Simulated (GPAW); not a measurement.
# Screening of a field by a 8-layer slab of Au(100), part 2 of 2

How does a 8-layer slab of Au(100) screen a perpendicular field?

GPAW 26.7.0; GPAW, PAW setups; slab in vacuum, relaxation (the session's first sound run).

So far. Step 5 (In a field): The dipole is now -0.0835 e Å, against -0.0030 in the run without a field. Step 8 (Field on): The dipole is now 0.0788 e Å, against -0.0030 in the run without a field.

## (9) Field on

The input, run.py:

```python
import json
import numpy as np
from ase import Atoms
from gpaw import GPAW, PW
from gpaw.external import ConstantElectricField

slab = Atoms(
    ['Au', 'Au', 'Au', 'Au', 'Au', 'Au', 'Au', 'Au'],
    positions=[
        [1.44250, 1.44250, 8.00000],
        [0.00000, 0.00000, 10.04000],
        [1.44250, 1.44250, 12.08000],
        [0.00000, 0.00000, 14.12000],
        [1.44250, 1.44250, 16.29255],
        [0.00000, -0.00000, 18.46348],
        [1.44250, 1.44250, 20.62148],
        [0.00000, 0.00000, 22.76199]],
    cell=[[2.885, 0.0, 0.0], [0.0, 2.885, 0.0], [0.0, 0.0, 30.28]],
    pbc=[True, True, False])

slab.calc = GPAW(mode=PW(400), xc='PBE', kpts={'size': (11, 11, 1), 'gamma': True},
                 occupations={'name': 'fermi-dirac', 'width': 0.1}, nbands='160%',
                 convergence={'density': 1e-05}, maxiter=200,
                 poissonsolver={'dipolelayer': 'xy'},
                 external=ConstantElectricField(0.2, [0, 0, 1]),
                 symmetry={'tolerance': 1e-3}, txt='slab.txt')
result = {}
energy = slab.get_potential_energy()
fermi = slab.calc.get_fermi_level()
v = slab.calc.get_electrostatic_potential().mean((0, 1)) - fermi
n = slab.calc.get_pseudo_density().mean((0, 1))
L = slab.cell[2, 2]
z = np.arange(len(v)) * L / len(v)
low, high = slab.positions[:, 2].min(), slab.positions[:, 2].max()
below, above = np.interp([low - 5.8, high + 5.8], z, v)
slopes = [np.interp(x, z, np.gradient(v, z)) for x in (low - 5.8, high + 5.8)]
eps = np.array([[slab.calc.get_eigenvalues(k, s) for k in range(len(slab.calc.get_ibz_k_points()))]
                for s in range(slab.calc.get_number_of_spins())]) - fermi
top, bottom = eps[eps < 0].max(), eps[eps > 0].min()
dipole = slab.get_dipole_moment()[2]
print(f'energy {energy:.4f} eV, Fermi level {fermi:.4f} eV, dipole {dipole:.5f} e A')
print(f'potential 5.8 A off the faces, from the Fermi level: lower {below:.4f} eV, upper {above:.4f} eV')
print(f'slope of the potential there: lower {slopes[0]:.5f}, upper {slopes[1]:.5f} eV/A')
print(f'nearest levels on the mesh: {top:.4f} and {bottom:.4f} eV')
print('magnetic moment', round(slab.get_magnetic_moment(), 3))
result.update(energy=energy, fermi=fermi, dipole=dipole, below=below, above=above, slopes=slopes, edges=[top, bottom],
              z=z.tolist(), v=v.tolist(), n=n.tolist(), positions=slab.positions.tolist(),
              forces=slab.get_forces(apply_constraint=False).tolist(), moments=slab.get_magnetic_moments().tolist())
json.dump(result, open('result.json', 'w'))
```

The run is started by

```
$ OMP_NUM_THREADS=1 OPENBLAS_NUM_THREADS=1 python run.py
```

What it wrote:

```text
energy -24.0961 eV, Fermi level 2.9817 eV, dipole 0.15987 e A
potential 5.8 A off the faces, from the Fermi level: lower 6.8114 eV, upper 3.3357 eV
slope of the potential there: lower -0.00003, upper -0.00002 eV/A
nearest levels on the mesh: -0.0449 and 0.0649 eV
magnetic moment 0.0
```

It took 23 min on 1 thread of Arm Neoverse V2, shared host; peak memory 0.63 GiB.

The dipole is now 0.160 e Å, against -0.0030 in the run without a field.

## (10) Field on

run.py, as its differences from that of step 9:

```diff
@@ -24,3 +24,3 @@
                  poissonsolver={'dipolelayer': 'xy'},
-                 external=ConstantElectricField(0.2, [0, 0, 1]),
+                 external=ConstantElectricField(0.3, [0, 0, 1]),
                  symmetry={'tolerance': 1e-3}, txt='slab.txt')
```

What it wrote:

```text
energy -24.1162 eV, Fermi level 2.9900 eV, dipole 0.24104 e A
potential 5.8 A off the faces, from the Fermi level: lower 7.6738 eV, upper 2.4336 eV
slope of the potential there: lower -0.00000, upper 0.00000 eV/A
nearest levels on the mesh: -0.0447 and 0.0648 eV
magnetic moment 0.0
```

The job ended after 14 min (1 thread; peak memory 0.63 GiB).

The electrostatic potential energy of an electron (without an applied field's), less the Fermi level, planar mean oscillates, so the rows of the table below give means over windows of 2.16 Å about each position, cut where the curve ends. Its maxima inside the range that stand out by 2 % of the span (Å: eV): 2.4: 7.67, 9.0: 0.388, 11.0: -0.419, 13.1: -1.01, 15.2: -0.441, 17.4: -1.03, 19.6: -1.76, 21.7: -2.39. Its minima: 8.0: -17.3, 10.1: -18.4, 12.1: -19.0, 14.2: -19.5, 16.3: -20.0, 18.5: -20.7, 20.7: -21.3, 22.7: -21.5.

The electrostatic potential energy of an electron (without an applied field's), less the Fermi level, planar mean by z; means over each step:

z (Å), electrostatic potential energy of an electron (without an applied field's), less the Fermi level, planar mean (eV) and a bar from the least value:
```
     1.08        7.4 ##############################
     3.24        7.7 ##############################
     5.40        7.5 ##############################
     7.56       -5.1 #########
     9.72       -8.0 ####
    11.88       -8.6 ###
    14.04       -9.0 ###
    16.20       -9.4 ##
    18.36      -10.0 #
    20.52      -10.6 
    22.68      -10.8 
    24.84        1.9 #####################
    27.00        2.4 #####################
    29.16        2.6 ######################
```

The dipole is now 0.241 e Å, against -0.0030 in the run without a field.

## (11) The series

The members are put on one axis.

This step: induced dipole against applied field (GPAW 26.7.0).

Table of dipole along the normal by field:

| field (V/Å) | dipole along the normal (e·Å) |
| --- | --- |
| -0.200 | -0.165 |
| -0.100 | -0.0835 |
| -0.050 | -0.0429 |
| 0.000 | -0.00303 |
| 0.050 | 0.0382 |
| 0.100 | 0.0788 |
| 0.200 | 0.160 |
| 0.300 | 0.241 |

## (12) What came out

| Property | Result |
| --- | --- |
| work function, upper and lower face | 5.143 and 5.092 eV |
| dipole along the normal | -0.00303 e Å |
| induced dipole per field | 0.811 e Å per V/Å |
| out-of-plane polarisability per area, α/(ε0 A) | 17.6 Å |

What this shows: The field induces 0.811 e Å per V/Å, a polarisable thickness α/(ε0 A) of 17.6 Å beside 14.8 Å between the outermost nuclei. A perfect conductor would give the distance between its two image planes; a dielectric of thickness t gives t(1 - 1/ε). The two faces differ by 0.051 eV, the step that the slab's dipole makes (e p/(ε0 A) gives 0.066 eV), so the dipole layer is needed. The lowest atoms were held at bulk positions, which alone makes the faces unlike. The measured value for this face is 5.22 eV (as compiled in "Properties of real metallic surfaces: Effects of density functional semilocality and van der Waals nonlocality", 2017, arxiv:1702.08515); the relaxed upper face lies 0.077 eV under it with PBE. Measured work functions scatter by a tenth of an eV or more between methods. The clean face reconstructs (W and Mo (100) only when cold), while this slab is an unreconstructed 1×1 cell, so the two are not the same surface. The induced dipole is linear in the field over this range. The in-plane lattice was kept as typed, which isn't the functional's own and leaves some strain; spin-orbit coupling and temperature are left out.

[Logs are printed without paths, hosts, clocks, repeated set-up lines and the standing remarks that a program may print on its own settings, such as how far it seeks lower states.]

[Hosts, paths, dates, database ids (printed as entryN), source tags and the programs' standing remarks are cut or masked in the printed files.]
